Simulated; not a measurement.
# Optical spectrum of Te2Mo, level by level

Aim: to see which settings the spectrum of Te2Mo depends on, and what each costs.

Method: DFT, PBE, plane-wave PAW, default files, scalar-relativistic, independent-particle optical response without local fields.

The experiments to compare with:

“Optical Constants of Several Multilayer Transition Metal Dichalcogenides Measured by Spectroscopic Ellipsometry in the 300–1700 nm Range: High Index, Anisotropy, and Hyperbolicity” (2022, pmc:9306003) reports for MoTe2, 2H, by spectroscopic ellipsometry (exfoliated thick multilayer flakes on Si): refractive index (in-plane n at 1550 nm) about 4.84.

This is a report of a sequence of runs, with most program output left out.

In doubt: masses and optical values from hybrid runs of this build are listed as unsure, which bears on optical spectra.

## 1. Starting point

The structure is hexagonal, space group P6_3/mmc (No. 194). The conventional cell has a = 3.518 Å, b = 3.518 Å, c = 13.974 Å, α = 90.00°, β = 90.00°, γ = 120.00°. Te has 3 Mo at 2.72 Å nearest. Mo has 6 Te at 2.72 Å nearest. Farther neighbours and most contacts between anions are not listed.

Coordinates:

```cif
data_structure
_symmetry_space_group_name_H-M 'P6_3/mmc'
_symmetry_Int_Tables_number 194
_cell_length_a 3.5182
_cell_length_b 3.5182
_cell_length_c 13.9736
_cell_angle_alpha 90.000
_cell_angle_beta 90.000
_cell_angle_gamma 120.000
_cell_volume 149.79
loop_
_atom_site_label
_atom_site_type_symbol
_atom_site_symmetry_multiplicity
_atom_site_Wyckoff_symbol
_atom_site_fract_x
_atom_site_fract_y
_atom_site_fract_z
_atom_site_occupancy
Te1 Te 4 f 0.66667 0.33333 0.37900 1
Mo1 Mo 2 c 0.66667 0.33333 0.75000 1
```

## 2. Spectrum

The spectrum is a sum over vertical transitions between filled and empty bands at the fixed density, so many empty bands are needed.

input.yaml reads:

```yaml
crystal:
  lattice:
    - [3.5182, 0.0, 0.0]
    - [-1.7591, 3.0468505756, 0.0]
    - [0.0, 0.0, 13.9736]
  atoms:
    - { symbol: Te, position: [0.6666666667, 0.3333333333, 0.379] }
    - { symbol: Te, position: [0.3333333333, 0.6666666667, 0.879] }
    - { symbol: Te, position: [0.6666666667, 0.3333333333, 0.121] }
    - { symbol: Te, position: [0.3333333333, 0.6666666667, 0.621] }
    - { symbol: Mo, position: [0.6666666667, 0.3333333333, 0.75] }
    - { symbol: Mo, position: [0.3333333333, 0.6666666667, 0.25] }
kpoints:
  mp_grid: { grid: [7, 7, 2] }
scf:
  occupations: { method: fixed }
hamiltonian:
  xc: pbe
  pseudopotentials: { kind: paw }
output:
  optics:
    e_range: [0, 20]
    de: 0.05
    sigma: 0.1
    nscf_kmesh: { grid: [9, 9, 2] }
    bands: { spectra_wanted_up_to: 20 }
```

Command:

```console
$ dft run input.yaml --threads 4 --pin off --max-ram 8192MiB --backend cpu --events-out ev --progress --plain --runs-dir out
```

Wall time 80 s (4 threads of Intel Xeon 6975P-C (Granite Rapids), shared host); peak memory 2 GiB.

Numbers from this step:

* electronic dielectric constant ε∞, mean over x, y and z (by symmetry where fewer were run): 18.73
* absorption onset, first axis (α over 10⁴ cm⁻¹, or the direct gap if that lies higher): 1.041 eV
* main peak of Im epsilon, first axis: 2.563 eV
* photocurrent from vertical transitions in a film 500 nm thick on a perfect mirror (two passes), AM1.5G, no front reflection, all carriers collected: 45.81 mA/cm²
* least direct gap on the mesh: 1.041 eV
* bands summed: 125
* spectra valid up to: 28.20 eV
* program's estimate of the k-sum error in Im epsilon: 0.07 %
* electrons in the f-sum: 66.54

The Im ε has structure finer than the step of the table below, so its rows give means over 0.5 eV, whole bins alone (the curve runs from 0 to 19.1 eV). Peaks (eV: height): E ∥ x or y 1.75: 24.3, 2.55: 25.6, 3.30: 22.6, 8.50: 7.27; E ∥ z 2.05: 12.4, 3.95: 28.3, 4.65: 18.8, 6.30: 12.0.

Table of Im ε by photon energy; means over each step:

| photon energy (eV) | E ∥ x or y | E ∥ z |
| --- | --- | --- |
| 0.5 | 0 | 0 |
| 1.0 | 2.24 | 0.0705 |
| 1.5 | 17.4 | 2.93 |
| 2.0 | 18.7 | 10.6 |
| 2.5 | 22.3 | 7.88 |
| 3.0 | 20.7 | 9.99 |
| 3.5 | 21.2 | 14.6 |
| 4.0 | 16.0 | 24.3 |
| 4.5 | 15.0 | 16.3 |
| 5.0 | 11.4 | 11.8 |
| 5.5 | 6.17 | 6.60 |
| 6.0 | 3.56 | 9.57 |
| 6.5 | 2.95 | 10.3 |
| 7.0 | 3.02 | 8.68 |
| 7.5 | 3.93 | 8.19 |
| 8.0 | 6.49 | 6.01 |
| 8.5 | 6.97 | 6.67 |
| 9.0 | 5.64 | 6.07 |
| 9.5 | 4.44 | 4.50 |
| 10.0 | 3.03 | 2.57 |
| 10.5 | 2.45 | 1.89 |
| 11.0 | 2.33 | 1.97 |
| 11.5 | 2.07 | 1.94 |
| 12.0 | 2.01 | 2.60 |
| 12.5 | 1.74 | 1.69 |
| 13.0 | 1.44 | 1.39 |
| 13.5 | 1.18 | 0.948 |
| 14.0 | 1.06 | 0.747 |
| 14.5 | 0.969 | 0.764 |
| 15.0 | 0.826 | 0.619 |
| 15.5 | 0.650 | 0.464 |
| 16.0 | 0.564 | 0.491 |
| 16.5 | 0.487 | 0.465 |
| 17.0 | 0.434 | 0.436 |
| 17.5 | 0.407 | 0.390 |
| 18.0 | 0.360 | 0.308 |
| 18.5 | 0.293 | 0.300 |

## 3. Base functional on a coarse mesh, 6×6×2

A hybrid is affordable only on a coarse mesh and without interpolation, so the base functional is run as a yardstick in that way too.

input.yaml, the sections that differ from step 2:

```yaml
kpoints:
  mp_grid: { grid: [5, 5, 1] }
scf:
  occupations: { method: fixed }
  n_extra_bands: 20
output:
  optics:
    e_range: [0, 12]
    de: 0.05
    sigma: 0.2
    nscf_kmesh: { grid: [6, 6, 2] }
    kdotp_interpolation: "off"
    bands: scf
# crystal, hamiltonian: as in step 2
```

Wall time 1.9 s (4 threads); peak memory 0.49 GiB.

Read-outs, printed or worked out from the files:

```
electronic dielectric constant ε∞, mean over x, y and z (by symmetry where fewer were run) : 18.92
least direct gap on the mesh                                                               : 1.040 eV
bands summed                                                                               : 66
spectra valid up to                                                                        : 9.674 eV
electrons in the f-sum                                                                     : 40.10
```

The sum runs over mesh points 0.34 Å⁻¹ apart with no interpolation, so peaks are partly noise of the mesh, and static values can be far off.

The runs together, line E ∥ x or y. The Im ε, E ∥ x or y by photon energy; read off at these points:

| photon energy (eV) | base run | base functional on a coarse mesh, 6×6×2 |
| --- | --- | --- |
| 0.00 | 0 | 0 |
| 0.50 | 0 | 0.00284 |
| 1.00 | 0.806 | 6.86 |
| 1.50 | 17.2 | 11.7 |
| 1.75 | 24.3 | 21.2 |
| 2.00 | 16.1 | 14.3 |
| 2.50 | 24.3 | 26.5 |
| 3.00 | 19.7 | 14.2 |
| 3.30 | 22.6 | 25 |
| 3.35 | 22.4 | 25.6 |
| 3.50 | 20.0 | 22.8 |
| 4.00 | 15.7 | 19.9 |
| 4.50 | 14.6 | 16.7 |
| 5.00 | 11.1 | 10.8 |
| 5.50 | 5.90 | 5.43 |
| 6.00 | 3.35 | 3.37 |
| 6.50 | 2.97 | 3.34 |
| 7.00 | 3.15 | 3.56 |
| 7.50 | 3.75 | 4.82 |
| 8.00 | 6.80 | 5.79 |
| 8.50 | 7.27 | 8.13 |
| 9.00 | 6.03 | 4.28 |
| 9.50 | 4.55 | 4.07 |
| 10.00 | 2.94 | - |
| 10.50 | 2.42 | - |
| 11.00 | 2.34 | - |
| 11.50 | 2.06 | - |
| 12.00 | 2.10 | - |
| 12.50 | 1.80 | - |
| 13.00 | 1.44 | - |
| 13.50 | 1.17 | - |
| 14.00 | 1.04 | - |
| 14.50 | 0.972 | - |
| 15.00 | 0.821 | - |
| 15.50 | 0.646 | - |
| 16.00 | 0.568 | - |
| 16.50 | 0.487 | - |
| 17.00 | 0.434 | - |
| 17.50 | 0.408 | - |
| 18.00 | 0.356 | - |
| 18.50 | 0.290 | - |
| 19.00 | 0.281 | - |

ε∞ goes from 18.7 to 18.9 and the least direct gap stays at 1.04 eV, in 2.4 % of the base run's time. The lines are 0.2 eV wide here and 0.1 eV there, which moves peaks by itself. This run lacks the estimate for the higher bands; the summed bands alone gave 18.7 in the other.

## 4. Hybrid HSE06

A hybrid functional mixes in exact exchange, which opens the gap towards quasiparticle values at a higher cost.

This step: DFT, HSE06, plane-wave PAW, default files, scalar-relativistic, independent-particle optical response without local fields.

input.yaml: that of step 3 with these lines changed.

```diff
@@ -18,3 +18,3 @@
 hamiltonian:
-  xc: pbe
+  xc: hse06
   pseudopotentials: { kind: paw }
@@ -26,3 +26,2 @@
     nscf_kmesh: { grid: [6, 6, 2] }
-    kdotp_interpolation: "off"
     bands: scf
```

It took 5.6 min on 4 threads; peak memory 1.5 GiB; 20 min of CPU time.

This step gave:

* electronic dielectric constant ε∞, mean over x, y and z (by symmetry where fewer were run): 14.37
* least direct gap on the mesh: 1.458 eV
* spectra valid up to: 5.987 eV
* electrons in the f-sum: 44.96

The sum runs over mesh points 0.34 Å⁻¹ apart with no interpolation, so peaks are partly noise of the mesh, and static values can be far off.

The runs together, line E ∥ x or y. The Im ε, E ∥ x or y by photon energy; read off at these points:

| photon energy (eV) | yardstick | hybrid HSE06 |
| --- | --- | --- |
| 0.250 | 0 | 0 |
| 0.500 | 0.00284 | 0 |
| 0.750 | 0.551 | 0 |
| 1.000 | 6.86 | 0.0183 |
| 1.250 | 11.4 | 1.36 |
| 1.500 | 11.7 | 8.01 |
| 1.750 | 21.2 | 7.68 |
| 2.000 | 14.3 | 8.18 |
| 2.250 | 21.5 | 18.1 |
| 2.500 | 26.5 | 12.9 |
| 2.750 | 23.2 | 12.7 |
| 3.000 | 14.2 | 21.6 |
| 3.150 | 18.5 | 23.0 |
| 3.250 | 23.4 | 22.8 |
| 3.350 | 25.6 | 21.9 |
| 3.500 | 22.8 | 17.2 |
| 3.750 | 15.4 | 9.59 |
| 4.000 | 19.9 | 19.8 |
| 4.100 | 18.9 | 21.7 |
| 4.250 | 15.3 | 20.1 |
| 4.500 | 16.7 | 13.3 |
| 4.750 | 12.3 | 15.7 |
| 5.000 | 10.8 | 14.5 |
| 5.250 | 7.76 | 14.2 |
| 5.500 | 5.43 | 12.8 |
| 5.750 | 4.17 | 10.0 |
| 6.000 | 3.37 | - |
| 6.250 | 3.73 | - |
| 6.500 | 3.34 | - |
| 6.750 | 3.32 | - |
| 7.000 | 3.56 | - |
| 7.250 | 3.74 | - |
| 7.500 | 4.82 | - |
| 7.750 | 5.78 | - |
| 8.000 | 5.79 | - |
| 8.250 | 6.50 | - |
| 8.450 | 8.15 | - |
| 8.500 | 8.13 | - |
| 8.750 | 5.86 | - |
| 9.000 | 4.28 | - |
| 9.250 | 3.84 | - |
| 9.500 | 4.07 | - |

Against “base functional on a coarse mesh, 6×6×2”: ε∞ goes from 18.9 to 14.4 and the least direct gap goes from 1.04 to 1.46 eV, at 174 times that run's time.

## 5. Functional LDA

The cell stays as it is, so only the potential changes with the functional.

This step: DFT, LDA, plane-wave PAW, default files, scalar-relativistic, independent-particle optical response without local fields.

input.yaml: that of step 4 with these lines changed.

```diff
@@ -13,8 +13,7 @@
 kpoints:
-  mp_grid: { grid: [5, 5, 1] }
+  mp_grid: { grid: [7, 7, 2] }
 scf:
   occupations: { method: fixed }
-  n_extra_bands: 20
 hamiltonian:
-  xc: hse06
+  xc: lda
   pseudopotentials: { kind: paw }
@@ -22,6 +21,6 @@
   optics:
-    e_range: [0, 12]
+    e_range: [0, 20]
     de: 0.05
-    sigma: 0.2
-    nscf_kmesh: { grid: [6, 6, 2] }
-    bands: scf
+    sigma: 0.1
+    nscf_kmesh: { grid: [9, 9, 2] }
+    bands: { spectra_wanted_up_to: 20 }
```

Run time: 73 s. Hardware: 4 threads; peak memory 2 GiB.

Read-outs, printed or worked out from the files:

- electronic dielectric constant ε∞, mean over x, y and z (by symmetry where fewer were run): 19.03
- absorption onset, first axis (α over 10⁴ cm⁻¹, or the direct gap if that lies higher): 1.034 eV
- main peak of Im epsilon, first axis: 2.543 eV
- photocurrent from vertical transitions in a film 500 nm thick on a perfect mirror (two passes), AM1.5G, no front reflection, all carriers collected: 46.14 mA/cm²
- least direct gap on the mesh: 1.034 eV
- bands summed: 125
- spectra valid up to: 28.16 eV
- electrons in the f-sum: 66.74

The Im ε, E ∥ x or y has structure finer than the step of the table below, so its rows give means over 0.5 eV, whole bins alone (the curve runs from 0 to 19.1 eV). Peaks (eV: height): base run 1.75: 24.3, 2.55: 25.6, 3.30: 22.6, 8.50: 7.27; functional LDA 1.70: 24.4, 2.55: 25.9, 3.30: 22.9, 8.50: 7.02.

The runs together, line E ∥ x or y. Im ε, E ∥ x or y against photon energy; means over each step:

| photon energy (eV) | base run | functional LDA |
| --- | --- | --- |
| 0.5 | 0 | 0 |
| 1.0 | 2.24 | 2.38 |
| 1.5 | 17.4 | 17.9 |
| 2.0 | 18.7 | 19.3 |
| 2.5 | 22.3 | 22.8 |
| 3.0 | 20.7 | 21.0 |
| 3.5 | 21.2 | 21.3 |
| 4.0 | 16.0 | 16.0 |
| 4.5 | 15.0 | 15.0 |
| 5.0 | 11.4 | 11.0 |
| 5.5 | 6.17 | 5.96 |
| 6.0 | 3.56 | 3.53 |
| 6.5 | 2.95 | 2.90 |
| 7.0 | 3.02 | 3.05 |
| 7.5 | 3.93 | 4.00 |
| 8.0 | 6.49 | 6.41 |
| 8.5 | 6.97 | 6.68 |
| 9.0 | 5.64 | 5.51 |
| 9.5 | 4.44 | 4.41 |
| 10.0 | 3.03 | 3.03 |
| 10.5 | 2.45 | 2.41 |
| 11.0 | 2.33 | 2.32 |
| 11.5 | 2.07 | 2.06 |
| 12.0 | 2.01 | 2.00 |
| 12.5 | 1.74 | 1.73 |
| 13.0 | 1.44 | 1.47 |
| 13.5 | 1.18 | 1.20 |
| 14.0 | 1.06 | 1.06 |
| 14.5 | 0.969 | 0.986 |
| 15.0 | 0.826 | 0.845 |
| 15.5 | 0.650 | 0.660 |
| 16.0 | 0.564 | 0.575 |
| 16.5 | 0.487 | 0.496 |
| 17.0 | 0.434 | 0.445 |
| 17.5 | 0.407 | 0.416 |
| 18.0 | 0.360 | 0.366 |
| 18.5 | 0.293 | 0.298 |

ε∞ goes from 18.7 to 19.0, the least direct gap goes from 1.04 to 1.03 eV, the onset goes from 1.04 to 1.03 eV and the main peak goes from 2.56 to 2.54 eV, at about the same cost.

## 6. Functional r2SCAN

r2SCAN is a meta-GGA; through the kinetic-energy density it tends to open gaps somewhat over a GGA.

This step: DFT, r2SCAN, plane-wave PAW, default files, scalar-relativistic, independent-particle optical response without local fields.

input.yaml: that of step 5 with these lines changed.

```diff
@@ -17,3 +17,3 @@
 hamiltonian:
-  xc: lda
+  xc: r2scan
   pseudopotentials: { kind: paw }
```

It took 1.7 min on 4 threads; peak memory 2.4 GiB; 6.3 min of CPU time.

Numbers from this step:

```
electronic dielectric constant ε∞, mean over x, y and z (by symmetry where fewer were run)                                                          : 16.94
absorption onset, first axis (α over 10⁴ cm⁻¹, or the direct gap if that lies higher)                                                               : 1.126 eV
main peak of Im epsilon, first axis                                                                                                                 : 2.746 eV
photocurrent from vertical transitions in a film 500 nm thick on a perfect mirror (two passes), AM1.5G, no front reflection, all carriers collected : 43.30 mA/cm²
least direct gap on the mesh                                                                                                                        : 1.126 eV
spectra valid up to                                                                                                                                 : 29.64 eV
electrons in the f-sum                                                                                                                              : 69.88
```

The Im ε, E ∥ x or y has structure finer than the step of the table below, so its rows give means over 0.5 eV, whole bins alone (the curve runs from 0 to 19.1 eV). Peaks (eV: height): base run 1.75: 24.3, 2.55: 25.6, 3.30: 22.6, 8.50: 7.27; functional r2SCAN 1.90: 21.7, 2.75: 24.4, 3.55: 20.4, 9.05: 7.09.

The runs together, line E ∥ x or y. Im ε, E ∥ x or y against photon energy; means over each step:

| photon energy (eV) | base run | functional r2SCAN |
| --- | --- | --- |
| 0.5 | 0 | 0 |
| 1.0 | 2.24 | 1.00 |
| 1.5 | 17.4 | 12.2 |
| 2.0 | 18.7 | 18.2 |
| 2.5 | 22.3 | 18.9 |
| 3.0 | 20.7 | 20.4 |
| 3.5 | 21.2 | 18.2 |
| 4.0 | 16.0 | 17.5 |
| 4.5 | 15.0 | 13.7 |
| 5.0 | 11.4 | 13.3 |
| 5.5 | 6.17 | 8.62 |
| 6.0 | 3.56 | 4.57 |
| 6.5 | 2.95 | 3.10 |
| 7.0 | 3.02 | 2.57 |
| 7.5 | 3.93 | 2.49 |
| 8.0 | 6.49 | 3.34 |
| 8.5 | 6.97 | 5.67 |
| 9.0 | 5.64 | 6.89 |
| 9.5 | 4.44 | 5.89 |
| 10.0 | 3.03 | 4.59 |
| 10.5 | 2.45 | 3.49 |
| 11.0 | 2.33 | 2.45 |
| 11.5 | 2.07 | 2.42 |
| 12.0 | 2.01 | 2.18 |
| 12.5 | 1.74 | 2.09 |
| 13.0 | 1.44 | 1.80 |
| 13.5 | 1.18 | 1.51 |
| 14.0 | 1.06 | 1.25 |
| 14.5 | 0.969 | 1.10 |
| 15.0 | 0.826 | 0.974 |
| 15.5 | 0.650 | 0.879 |
| 16.0 | 0.564 | 0.717 |
| 16.5 | 0.487 | 0.588 |
| 17.0 | 0.434 | 0.517 |
| 17.5 | 0.407 | 0.447 |
| 18.0 | 0.360 | 0.406 |
| 18.5 | 0.293 | 0.382 |

ε∞ goes from 18.7 to 16.9, the least direct gap goes from 1.04 to 1.13 eV, the onset goes from 1.04 to 1.13 eV and the main peak goes from 2.56 to 2.75 eV, at 1.3 times the base run's time.

## 7. Static response with local fields, r2SCAN

A static field by perturbation theory: the induced potential is included, and the Born charges come with it.

This step: DFT, r2SCAN, plane-wave PAW, default files, scalar-relativistic, static field response by perturbation theory with local fields.

input.yaml: that of step 6 with these lines changed.

```diff
@@ -19,8 +19,2 @@
   pseudopotentials: { kind: paw }
-output:
-  optics:
-    e_range: [0, 20]
-    de: 0.05
-    sigma: 0.1
-    nscf_kmesh: { grid: [9, 9, 2] }
-    bands: { spectra_wanted_up_to: 20 }
+dielectric: {}
```

Elapsed: 2.6 min, on 4 threads; peak memory 3.1 GiB; 10 min of CPU time.

This step gave:

| Property | Result |
| --- | --- |
| electronic dielectric constant ε∞, mean over x, y and z (by symmetry where fewer were run) | 15.94 |

ε∞ with local fields:

```
19.04  0.00  0.00
 0.00 19.04  0.00
 0.00  0.00  9.74
```

Diagonal elements. Born, by row:

| atom | Z*xx (e) | Z*yy (e) | Z*zz (e) |
| --- | --- | --- | --- |
| Te1 | 1.568 | 1.568 | 0.746 |
| Te2 | 1.568 | 1.568 | 0.746 |
| Te3 | 1.568 | 1.568 | 0.746 |
| Te4 | 1.568 | 1.568 | 0.746 |
| Mo5 | -3.135 | -3.135 | -1.493 |
| Mo6 | -3.135 | -3.135 | -1.493 |

The principal values of the ε∞ with local fields are 9.74, 19.04 and 19.04.

## 8. Cost and result

Missteps, static runs and runs along another axis are left out of this table.

Times are for 4 threads of Intel Xeon 6975P-C (Granite Rapids), shared host. The runs compared:

| no. | run | electronic dielectric constant ε∞, mean over x, y and z (by symmetry where fewer were run) | least direct gap on the mesh (eV) | time | memory (GiB) |
| --- | --- | --- | --- | --- | --- |
| 1 | spectrum | 18.73 | 1.041 | 80 s | 2.0 |
| 2 | base functional on a coarse mesh, 6×6×2 (k not converged) | 18.92 | 1.040 | 1.9 s | 0.49 |
| 3 | hybrid HSE06 (k not converged) | 14.37 | 1.458 | 5.6 min | 1.5 |
| 4 | functional LDA | 19.03 | 1.034 | 73 s | 2.0 |
| 5 | functional r2SCAN | 16.94 | 1.126 | 1.7 min | 2.4 |

## 9. What came out

| Item | Value |
| --- | --- |
| electronic dielectric constant ε∞, mean over x, y and z (by symmetry where fewer were run) (independent particles) | 18.7 |
| absorption onset, first axis (α over 10⁴ cm⁻¹, or the direct gap if that lies higher) | 1.04 eV |
| main peak of Im epsilon, first axis | 2.56 eV |
| photocurrent from vertical transitions in a film 500 nm thick on a perfect mirror (two passes), AM1.5G, no front reflection, all carriers collected | 45.8 mA/cm² |
| electronic dielectric constant ε∞, mean over x, y and z (by symmetry where fewer were run) (static response with local fields, r2SCAN) | 15.9 |

In words: ε∞ moves most in “hybrid HSE06, against base functional on a coarse mesh, 6×6×2” (-24 %), “functional r2SCAN” (-10 %) and “functional LDA” (+2 %). Absorption passes 10⁴ cm⁻¹ from the direct gap on, 1.04 eV, in the infrared, so it absorbs across the visible. Across the runs of step 8 the electronic dielectric constant ε∞, mean over x, y and z (by symmetry where fewer were run) runs from 14.4 (hybrid HSE06 (k not converged)) to 19.0 (functional LDA), while the wall time spans a factor of 174. In the base spectrum excitons and phonon-assisted transitions are missing, and so are local fields; PBE gaps are as a rule too small, which pulls the onset down and ε∞ up. In the base run ε includes the program's bounded estimate of what the bands above those summed add. Spin-orbit coupling is left out although heavy atoms are present. Besides steps told in other documents, this task had 1 step that ran out of time; those not told in a step above aren't shown.

Comparison with the measured values:

| quantity | measured | PBE, no local fields | LDA, no local fields | r2SCAN, no local fields |
| --- | --- | --- | --- | --- |
| refractive index (at 1550 nm) | 4.84 | 4.94 (+2.0 %) | 4.98 (+2.9 %) | 4.65 (-4.0 %) |

Measured values from pmc:9306003 (2022).

How well it matches: The refractive index is off by +2.0 % at PBE, no local fields. No cell relaxation is part of this session. Limits of convergence are named above.

[Logs are printed without paths, hosts, clocks, repeated set-up lines and the standing remarks that a program may print on its own settings, such as how far it seeks lower states.]

[Hosts, paths, dates, database ids (printed as entryN), source tags and the programs' standing remarks are cut or masked in the printed files.]
